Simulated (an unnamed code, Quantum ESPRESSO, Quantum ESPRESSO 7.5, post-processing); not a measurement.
# Sc(0001), 4 layers: capacitance across a vacuum gap

Wanted: the capacitance of Sc(0001), 4 layers by the effective screening medium.

Method: plane-wave DFT, PBE, GBRV ultrasoft pseudopotentials (geometry by the unnamed code with PAW datasets; geometry under PBE), in Quantum ESPRESSO 7.5.

**Measured values to reproduce.**

“Anisotropic work function of elemental crystals” (2019, arxiv:1902.07811) quotes from earlier work for Sc (polycrystalline sample, no single face): work function, loosely compared (polycrystalline sample, no single face) 3.5 eV.

Report form: the programs' logs are mostly left out.

### Step 1. Starting point

The cell holds 4 atoms: 4 Sc. Its edges and angles: a = 3.310 Å, b = 3.310 Å, c = 22.914 Å, α = 90.0°, β = 90.0°, γ = 60.0°. It derives from Sc. Vacuum lies along c.

### Step 2. Relaxation with the unnamed code

A relaxation in the unnamed code fixes the structure of this slab for the runs on it.

File input.yaml:

```yaml
crystal:
  lattice:
    - [3.31, 0.0, 0.0]
    - [1.655, 2.8665440865, 0.0]
    - [0.0, 0.0, 22.91421]
  atoms:
    - { symbol: Sc, position: [0.6666666667, 0.6666666667, 0.3273078147] }
    - { symbol: Sc, position: [0.0, 0.0, 0.4424359382] }
    - { symbol: Sc, position: [0.6666666667, 0.6666666667, 0.5575640618] }
    - { symbol: Sc, position: [0.0, 0.0, 0.6726921853] }
kpoints:
  mp_grid: { grid: [12, 12, 1] }
hamiltonian:
  xc: pbe
scf:
  occupations: { method: fermi_dirac, width: 0.1 }
  convergence: { dr2_threshold: 1.0e-08 }
efield:
  axis: 3
  dipole_correction: true
  ramp_position: 0.97
  ramp_width: 0.04
relax:
  f_tol: 0.01
  constraints: [{ sites: [0, 1] }]
output:
  write_potential: true
  write_density: true
  volumetric_format: npy
```

Run with:

```bash
$ dft run input.yaml --threads 4 --pin off --max-ram 8192MiB --backend cpu --events-out ev --progress --plain --runs-dir out
```

Elapsed: 6.5 s, on 4 threads of Arm Neoverse V2, shared host; peak memory 0.54 GiB; 25 s of CPU time.

Relaxation path:

```
step  energy less that of the first step (eV)  largest force component (eV/Å)
   1                                   0.0000                          0.2486
   2                                  -0.0174                          0.0016
```

Forces are held to the 6 operations that the run works with; a distortion that breaks them can't arise in this run.

The atoms that moved most (Å):

```
atom     dx     dy      dz  length
 Sc4  0.000  0.000  -0.150   0.150
 Sc3  0.000  0.000  -0.020   0.020
```

The relaxation lowers the energy by 4 meV an atom. Held were the atoms numbered 1 and 2; the forces quoted are those on the free ones.

Read from the output:

```
free energy                     : -8541.8856 eV
energy at zero smearing         : -8541.7256 eV
smearing term TS                : 0.3200 eV
Fermi energy                    : 2.403 eV
symmetry operations             : 6
work function of the upper face : 3.588 eV
work function of the lower face : 3.646 eV
dipole along the normal         : 0.003032 e·Å
```

### Step 3. Self-consistent run: charge -0.0285 e

ESM with bc3 puts vacuum below and a metal electrode at the cell's upper end, z = c/2, which holds the counter charge and sets the zero of potential. tot_charge counts missing electrons, so a negative value adds electrons. The energies and forces that the log prints for charged cells are not used here.

Level of this step: plane-wave DFT, PBE, GBRV ultrasoft pseudopotentials (Quantum ESPRESSO 7.5).

File q0.in:

```
&control
  prefix = 'q0'
  outdir = './out'
  pseudo_dir = './pseudo'
  calculation = 'scf'
  tprnfor = .true.
/
&system
  ibrav = 0
  nat = 4
  ntyp = 1
  ecutwfc = 40
  ecutrho = 200
  occupations = 'smearing'
  smearing = 'mv'
  degauss = 0.02
  assume_isolated = 'esm'
  esm_bc = 'bc3'
  tot_charge = -0.0285
/
&electrons
  conv_thr = 1e-08
  mixing_beta = 0.4
  electron_maxstep = 120
  mixing_mode = 'local-TF'
/
ATOMIC_SPECIES
  Sc  44.9559  sc_pbe_v1.uspp.F.UPF
CELL_PARAMETERS angstrom
  3.30999999998470 0.00000000000000 0.00000000000000
  1.65499999999235 2.86654408651325 0.00000000000000
  0.00000000000000 0.00000000000000 22.91421000000000
ATOMIC_POSITIONS crystal
  Sc  0.666666666667 0.666666666667 -0.147608591076
  Sc  0.000000000000 0.000000000000 -0.032480467576
  Sc  0.666666666667 0.666666666667 0.081789807884
  Sc  -0.000000000000 0.000000000000 0.191249633032
K_POINTS automatic
  12 12 1 0 0 0
```

Run with:

```bash
$ OMP_NUM_THREADS=1 mpirun -n 4 pw.x -nk 4 -in q0.in > q0.out
```

Read from the output:

| Quantity | Value |
| --- | --- |
| Fermi energy | -1.237 eV |
| vacuum line at the lower end of the cell, over the Fermi level | 3.581 eV |
| slope of the potential above | -0.5437 eV/Å |
| vacuum line at the upper end of the cell, over the Fermi level | 1.236 eV |

Electrostatic potential energy of an electron; zero at the Fermi level. The potential energy, planar mean by z:

z (Å), potential energy, planar mean (eV) and a bar from the least value:
```
    -11.0        3.6 ##############################
    -10.5        3.6 ##############################
    -10.0        3.6 ##############################
     -9.5        3.6 ##############################
     -9.0        3.6 ##############################
     -8.5        3.6 ##############################
     -8.0        3.6 ##############################
     -7.5        3.6 ##############################
     -7.0        3.6 ##############################
     -6.5        3.5 ##############################
     -6.0        3.4 ##############################
     -5.5        3.0 #############################
     -5.0        2.0 ###########################
     -4.5       -0.2 #######################
     -4.0       -6.1 ############
     -3.5      -12.5 
     -3.0       -9.1 ######
     -2.5       -1.4 #####################
     -2.0        0.9 #########################
     -1.5       -3.0 ##################
     -1.0      -10.7 ###
     -0.5      -10.9 ###
      0.0       -3.3 #################
      0.5        0.6 ########################
      1.0       -1.6 ####################
      1.5       -9.1 ######
      2.0      -11.8 #
      2.5       -5.0 ##############
      3.0        0.2 ########################
      3.5       -1.5 #####################
      4.0       -9.1 ######
      4.5      -12.4 
      5.0       -6.1 ############
      5.5       -0.2 #######################
      6.0        2.1 ###########################
      6.5        3.0 #############################
      7.0        3.3 #############################
      7.5        3.2 #############################
      8.0        3.0 #############################
      8.5        2.8 #############################
      9.0        2.6 ############################
      9.5        2.3 ############################
     10.0        2.0 ###########################
     10.5        1.8 ###########################
     11.0        1.5 ##########################
```

The run needed 75 iterations to bring the estimated error under 1e-08 Ry.

Inside the slab this potential holds the local part of the pseudopotentials, which can be repulsive at the nuclei; only its value in the vacuum has a meaning of its own.

Gauss's law asks for a slope of 180.95 q/A = -0.544 eV/Å in the gap; the run gives -0.544.

### Step 4. Ground state: charge -0.0142 e

The charge is stepped; where the run before has converged, its density is the start.

q1.in, as its differences from the input of step 3:

```diff
@@ -1,3 +1,3 @@
 &control
-  prefix = 'q0'
+  prefix = 'q1'
   outdir = './out'
@@ -18,3 +18,3 @@
   esm_bc = 'bc3'
-  tot_charge = -0.0285
+  tot_charge = -0.0142
 /
@@ -25,2 +25,3 @@
   mixing_mode = 'local-TF'
+  startingpot = 'file'
 /
```

Run with:

```bash
$ cp -r out/q0.save out/q1.save
$ OMP_NUM_THREADS=1 mpirun -n 4 pw.x -nk 4 -in q1.in > q1.out
```

Hardware: 4 MPI ranks.

Read from the output:

* Fermi energy: -2.347 eV
* vacuum line at the lower end of the cell, over the Fermi level: 3.586 eV
* slope of the potential above: -0.2712 eV/Å
* vacuum line at the upper end of the cell, over the Fermi level: 2.347 eV

The electrode's potential over the Fermi level goes from 1.236 to 2.347 eV, the far face's from 3.581 to 3.586 eV.

### Step 5. Self-consistent run

q2.in, as its differences from the input of step 4:

```diff
@@ -1,3 +1,3 @@
 &control
-  prefix = 'q1'
+  prefix = 'q2'
   outdir = './out'
@@ -18,3 +18,3 @@
   esm_bc = 'bc3'
-  tot_charge = -0.0142
+  tot_charge = 0.0
 /
```

Run with:

```bash
$ cp -r out/q1.save out/q2.save
$ OMP_NUM_THREADS=1 mpirun -n 4 pw.x -nk 4 -in q2.in > q2.out
```

Hardware: 4 MPI ranks.

Read from the output:

```
Fermi energy                                                   : -3.521 eV
slope of the potential above                                   : 1.22e-4 eV/Å
vacuum line at the upper end of the cell, over the Fermi level : 3.521 eV
```

The run needed 41 iterations to bring the estimated error under 1e-08 Ry.

The electrode's potential over the Fermi level goes from 2.347 to 3.521 eV, the far face's from 3.586 to 3.586 eV.

### Step 6. Self-consistent run: charge 0.0142 e

q3.in, as its differences from the input of step 5:

```diff
@@ -1,3 +1,3 @@
 &control
-  prefix = 'q2'
+  prefix = 'q3'
   outdir = './out'
@@ -18,3 +18,3 @@
   esm_bc = 'bc3'
-  tot_charge = 0.0
+  tot_charge = 0.0142
 /
```

Run with:

```bash
$ cp -r out/q2.save out/q3.save
$ OMP_NUM_THREADS=1 mpirun -n 4 pw.x -nk 4 -in q3.in > q3.out
```

This step gave:

* Fermi energy: -4.746 eV
* vacuum line at the lower end of the cell, over the Fermi level: 3.584 eV
* slope of the potential above: 0.2716 eV/Å
* vacuum line at the upper end of the cell, over the Fermi level: 4.746 eV

The electrode's potential over the Fermi level goes from 3.521 to 4.746 eV, the far face's from 3.586 to 3.584 eV.

### Step 7. Ground state: charge 0.0285 e

q4.in, as its differences from the input of step 6:

```diff
@@ -1,3 +1,3 @@
 &control
-  prefix = 'q3'
+  prefix = 'q4'
   outdir = './out'
@@ -18,3 +18,3 @@
   esm_bc = 'bc3'
-  tot_charge = 0.0142
+  tot_charge = 0.0285
 /
```

Run with:

```bash
$ cp -r out/q3.save out/q4.save
$ OMP_NUM_THREADS=1 mpirun -n 4 pw.x -nk 4 -in q4.in > q4.out
```

Hardware: 4 MPI ranks.

Read from the output:

| Quantity | Value |
| --- | --- |
| Fermi energy | -6.024 eV |
| vacuum line at the lower end of the cell, over the Fermi level | 3.588 eV |
| slope of the potential above | 0.5450 eV/Å |
| vacuum line at the upper end of the cell, over the Fermi level | 6.025 eV |

The electrode's potential over the Fermi level goes from 4.746 to 6.025 eV, the far face's from 3.584 to 3.588 eV.

### Step 8. SCF with pw.x: charge 0.0569 e

q5.in, as its differences from the input of step 7:

```diff
@@ -1,3 +1,3 @@
 &control
-  prefix = 'q4'
+  prefix = 'q5'
   outdir = './out'
@@ -18,3 +18,3 @@
   esm_bc = 'bc3'
-  tot_charge = 0.0285
+  tot_charge = 0.0569
 /
```

Run with:

```bash
$ cp -r out/q4.save out/q5.save
$ OMP_NUM_THREADS=1 mpirun -n 4 pw.x -nk 4 -in q5.in > q5.out
```

Read from the output:

* Fermi energy: -8.675 eV
* vacuum line at the lower end of the cell, over the Fermi level: 3.584 eV
* slope of the potential above: 1.088 eV/Å
* vacuum line at the upper end of the cell, over the Fermi level: 8.677 eV

The electrode's potential over the Fermi level goes from 6.025 to 8.677 eV, the far face's from 3.588 to 3.584 eV.

Gauss's law asks for a slope of 180.95 q/A = 1.085 eV/Å in the gap; the run gives 1.088.

Each curve counts from the Fermi level of its own run.

The potential energy (potential at -0.0285 e) oscillates, so the rows of the table below give means over windows of 2.63 Å about each position, cut where the curve ends. Its maxima inside the range that stand out by 2 % of the span (Å: eV): -2.1: 0.933, 0.6: 0.676, 3.1: 0.414, 7.1: 3.26. Its minima: -3.4: -12.8, -0.7: -12.4, 1.8: -12.3, 4.3: -12.7.

The runs together. The potential energy by z; means over each step:

| z (Å) | potential at -0.0285 e (eV) | potential at -0.0142 e (eV) | potential at 0 e (eV) | potential at 0.0142 e (eV) | potential at 0.0285 e (eV) | potential at 0.0569 e (eV) |
| --- | --- | --- | --- | --- | --- | --- |
| -10.15 | 3.58 | 3.59 | 3.59 | 3.58 | 3.59 | 3.58 |
| -7.52 | 3.55 | 3.56 | 3.56 | 3.56 | 3.56 | 3.56 |
| -4.89 | -0.480 | -0.473 | -0.473 | -0.475 | -0.470 | -0.475 |
| -2.26 | -5.13 | -5.13 | -5.13 | -5.13 | -5.12 | -5.13 |
| 0.37 | -5.24 | -5.24 | -5.24 | -5.24 | -5.24 | -5.24 |
| 3.00 | -5.74 | -5.75 | -5.75 | -5.75 | -5.75 | -5.75 |
| 5.63 | -1.97 | -2.00 | -2.02 | -2.04 | -2.05 | -2.06 |
| 8.26 | 2.87 | 3.15 | 3.48 | 3.85 | 4.27 | 5.20 |
| 10.89 | 1.78 | 2.62 | 3.52 | 4.48 | 5.48 | 7.59 |

### Step 9. Potential against charge, and the capacitance

Read from the output:

| Quantity | Value |
| --- | --- |
| mean capacitance (straight-line fit) | 1.932 μF/cm² |
| effective gap ε₀/C | 4.582 Å |

Table of electrode's potential less the Fermi level by charge of the slab:

```
charge of the slab (1e13 e/cm²)  electrode's potential less the Fermi level (eV)
                          -3.00                                             1.24
                          -1.50                                             2.35
                           0.00                                             3.52
                           1.50                                             4.75
                           3.00                                             6.03
                           6.00                                             8.68
```

Differential capacitance against charge of the slab:

```
charge of the slab (1e13 e/cm²)  differential capacitance (μF/cm²)
                          -2.25                               2.17
                          -0.75                               2.04
                           0.75                               1.96
                           2.25                               1.89
                           4.50                               1.81
```

### Step 10. Ground state: constant Fermi level -3.5 eV

GC-SCF turns the question round: the Fermi level is set (gcscf_mu, against the electrode) and the charge is found.

mu0.in, as its differences from the input of step 8:

```diff
@@ -1,3 +1,3 @@
 &control
-  prefix = 'q5'
+  prefix = 'mu0'
   outdir = './out'
@@ -18,10 +18,14 @@
   esm_bc = 'bc3'
-  tot_charge = 0.0569
+  lgcscf = .true.
+  gcscf_mu = -3.5
+  gcscf_conv_thr = 0.001
 /
 &electrons
-  conv_thr = 1e-08
-  mixing_beta = 0.4
-  electron_maxstep = 120
-  mixing_mode = 'local-TF'
-  startingpot = 'file'
+  conv_thr = 1e-09
+  mixing_beta = 0.2
+  electron_maxstep = 160
+  mixing_mode = 'TF'
+  diagonalization = 'rmm-davidson'
+  diago_rmm_conv = .false.
+  diago_full_acc = .true.
 /
```

Run with:

```bash
$ OMP_NUM_THREADS=1 mpirun -n 4 pw.x -nk 4 -in mu0.in > mu0.out
```

Read from the output:

| Property | Result |
| --- | --- |
| Fermi energy | -3.500 eV |
| charge found by GC-SCF | -2.01e-4 e |
| vacuum line at the lower end of the cell, over the Fermi level | 3.576 eV |
| slope of the potential above | -0.003728 eV/Å |
| vacuum line at the upper end of the cell, over the Fermi level | 3.500 eV |

Electrostatic potential energy of an electron; zero at the Fermi level. Potential energy, planar mean against z:

```
z (Å)  potential energy, planar mean (eV)
-11.0                                3.58
-10.5                                3.58
-10.0                                3.58
 -9.5                                3.58
 -9.0                                3.58
 -8.5                                3.57
 -8.0                                3.57
 -7.5                                3.57
 -7.0                                3.55
 -6.5                                3.50
 -6.0                                3.36
 -5.5                                3.00
 -5.0                                2.05
 -4.5                              -0.243
 -4.0                               -6.11
 -3.5                               -12.5
 -3.0                               -9.13
 -2.5                               -1.36
 -2.0                               0.851
 -1.5                               -3.00
 -1.0                               -10.7
 -0.5                               -10.9
  0.0                               -3.27
  0.5                               0.592
  1.0                               -1.59
  1.5                               -9.07
  2.0                               -11.8
  2.5                               -4.96
  3.0                               0.197
  3.5                               -1.49
  4.0                               -9.07
  4.5                               -12.4
  5.0                               -6.12
  5.5                              -0.279
  6.0                                1.98
  6.5                                2.93
  7.0                                3.30
  7.5                                3.44
  8.0                                3.49
  8.5                                3.50
  9.0                                3.51
  9.5                                3.51
 10.0                                3.51
 10.5                                3.50
 11.0                                3.50
```

Gauss's law asks for a slope of 180.95 q/A = -0.004 eV/Å in the gap; the run gives -0.004.

(Part 1 of 2 ends here.)

[Logs are printed without paths, hosts, clocks, repeated set-up lines and the standing remarks that a program may print on its own settings, such as how far it seeks lower states.]

[Hosts, paths, dates, database ids (printed as entryN), source tags and the programs' standing remarks are cut or masked in the printed files.]

[Maps of the electrostatic potential energy from the unnamed code leave out the sawtooth potential of an applied field or a dipole correction, so their vacuum need not be flat; planar profiles and work functions include it.]
